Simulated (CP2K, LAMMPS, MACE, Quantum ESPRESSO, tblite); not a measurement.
# Bulk modulus two ways: glassy 68SiO2-14MgO-11ZnO-7BaO (mol %) (75 atoms), CP2K double zeta, LDA

The cell holds 75 atoms (19 Si, 4 Mg, 3 Zn, 2 Ba and 47 O). Recipe: 75 atoms (19 Si, 4 Mg, 3 Zn, 2 Ba, 47 O) placed at random at 2.67 g/cm³, melted at 4000 K for 10 ps at fixed volume with the Morse and Coulomb pair potential with partial charges (Pedone, Malavasi, Menziani, Cormack and Segre, J. Phys. Chem. B 110, 11780 (2006)). Quenched from 4000 K to 300 K at 25 K/ps and fixed volume, held 5 ps, then minimised at fixed cell. Then the atoms were relaxed with MACE MPA-0 medium in the fixed cell.

Calculated with CP2K 2026.2: LDA; DZVP-MOLOPT-SR, GTH-PADE potentials, 1200 Ry; k-points Γ. The cell is scaled evenly by ±3 % in volume, and MACE MPA-0 medium relaxes the atoms at each volume before the single point.

| volume (Å³/atom) | energy less the middle row's (meV/atom) | pressure (GPa) |
| --- | --- | --- |
| 14.910 | -13.532 | -6.710 |
| 15.371 | 0.000 | -7.684 |
| 15.832 | 14.426 | -8.382 |

Task: Find the bulk modulus at the middle volume from the pressures and from the energies, and check the printed pressure against the slope of the energy (1 meV/Å³ = 0.16022 GPa).

Worked:

The step is h = 0.4611 Å³. From pressures: B = −V dP/dV = 15.371 × (-6.710 − (-8.382)) / (2 × 0.4611) = 27.9 GPa.

From energies: B = V d²E/dV² = 15.371 × (-13.532 + (14.426)) / 0.4611² = 64.66 meV/Å³ = 10.4 GPa.

Slope: P = −dE/dV = −(14.426 − (-13.532)) / (2 × 0.4611) = -30.3 meV/Å³ = -4.86 GPa, against -7.68 GPa printed.

The modulus from energies lies 63 % under that from pressures.

A central difference over ±3 % overstates P by about B(1 + B′)(0.03)²/6, some 0.02 GPa for B′ = 4, which is small against the gap found. The atoms follow MACE MPA-0 medium, so this level's forces do work along the path, which enters the energies but not the printed pressures.

Limits: three points, a static cell at zero temperature, the cell shape held; the modulus is that at -7.7 GPa, not at zero pressure.

Wall times in the study that this comes from, which may hold more runs than are used here (Ba2Mg4Zn3Si19O47, 75 atoms), on shared hosts:

| program | run | level | k-mesh | basis | hardware | runs | wall time |
| --- | --- | --- | --- | --- | --- | --- | --- |
| CP2K | single point | LDA | 1×1×1 | DZVP-MOLOPT-SR-GTH | 4 MPI ranks of Arm Neoverse V1 | 3 | 76 to 80 s each |

[Hosts, paths, dates, database ids (printed as entryN), source tags and the programs' standing remarks are cut or masked in the printed files.]

[This study's Quantum ESPRESSO runs used version 7.5.]
